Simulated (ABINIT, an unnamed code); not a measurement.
## Er: heat capacity C_V against temperature, fitted and tested on a withheld row

System: Er, 2 Er in the cell, space group P6_3/mmc. Cell as run: a = 3.564, b = 3.564, c = 5.564 Å, angles 90.0, 90.0, 120.0°, 2 atoms.

Method: DFT PBE, scalar-relativistic, plane waves, PseudoDojo norm-conserving, 4f in core pseudopotentials (ABINIT 10.8.3). Settings shared by all rows: cutoff 22 Ha, 9×9×6 k-mesh, nonlocal form Legendre, Gaussian occupations, smearing width 0.01 Ha, 3×3×2 q-mesh, DOS mesh 15×15×8. The files freeze the 4f shell of Er into the core, so its moment is left out. The base run prints -1.1 GPa, mostly the error of a finite basis; the relaxation, with a smoothed and higher cutoff, had brought the cell to rest. These are harmonic frequencies at zero temperature: anharmonic shifts and linewidths and thermal expansion are left out. Spin-orbit coupling is left out, which can matter for the heavy elements here. The 4f electrons are frozen in the core as for a trivalent ion, so their moments and any magnetic order are left out. Electron-phonon sums were run after this but are left out, since no second program bore their λ out within 30 %; a λ that a log prints is not taken as a result. The cutoff lies under the value recommended for these files.

Harmonic thermodynamic functions per atom, summed over the density of states scaled to three modes an atom; melting is ignored.

The table, with one value held back:

```
temperature (K)  heat capacity C_V (J/mol-atom/K)
              0                              0.00
             50                             16.46
            100                             22.31
            200                             24.24
            300                             24.63
            400                             24.77
            500                             24.83
            600                             24.86
            700                             24.88
            800                             24.90
            900                             24.91
           1000                                 ?
```

Fit the rows given and predict the heat capacity C_V at temperature = 1000 K.

**Law.** At high temperature the harmonic heat capacity approaches 3R as C_V = 3R (1 − Θ²/20T² + b/T⁴), a parabola in 1/T², with Θ the second-moment Debye temperature. Only rows above 0.85 × 3R are used. In symbols, C_V = c0 + c1 w + c2 w², w = 10⁴/T², with heat capacity C_V in J/mol-atom/K.

**Fit.** Least squares on 9 rows gives c0 = 24.9434, c1 = -2.8639 and c2 = 0.23045.

| temperature (K) | w | computed | fit | computed − fit |
| --- | --- | --- | --- | --- |
| 100 | 1 | 22.31 | 22.310 | 0.000 |
| 200 | 0.25 | 24.24 | 24.242 | -0.002 |
| 300 | 0.11111 | 24.63 | 24.628 | 0.002 |
| 400 | 0.0625 | 24.77 | 24.765 | 0.005 |
| 500 | 0.04 | 24.83 | 24.829 | 0.001 |
| 600 | 0.027778 | 24.86 | 24.864 | -0.004 |
| 700 | 0.020408 | 24.88 | 24.885 | -0.005 |
| 800 | 0.015625 | 24.90 | 24.899 | 0.001 |
| 900 | 0.012346 | 24.91 | 24.908 | 0.002 |

The intercept, 24.94, stands against 3R = 24.94 J/(mol K). From the linear term, Θ = √(−20 × 10⁴ c1 / c0) = 152 K.

**Prediction.** At temperature = 1000 K, w = 0.01, so the law predicts 24.915 J/mol-atom/K. The computed value is 24.92 J/mol-atom/K, within one unit of its last digit of the prediction. The row lies beyond the fitted rows, so this is an extrapolation. The miss is of the size of the rounding of the printed values.

Wall times in the study that this comes from, which may hold more runs than are used here (ABINIT, PBE, Er, 2 atoms, k-mesh 9×9×6, cutoff 22 Ha), on shared hosts:

| run | q-mesh | hardware | wall time |
| --- | --- | --- | --- |
| single point | – | 4 MPI ranks of Arm Neoverse N1 | 26 s |
| phonons by linear response | 3×3×2 | 4 MPI ranks of Arm Neoverse N1 | 43 min |
| phonon density of states | 3×3×2 | 1 thread of Arm Neoverse N1 | 0.63 s |

Each time is that of one step. Some steps read the files of earlier runs, which need not all be listed here.

[Host names and launcher messages were left out of these logs when they were recorded.]

[Logs are printed without paths, hosts, clocks, repeated set-up lines and the standing remarks that a program may print on its own settings, such as how far it seeks lower states.]

[Hosts, paths, dates, database ids (printed as entryN), source tags and the programs' standing remarks are cut or masked in the printed files.]
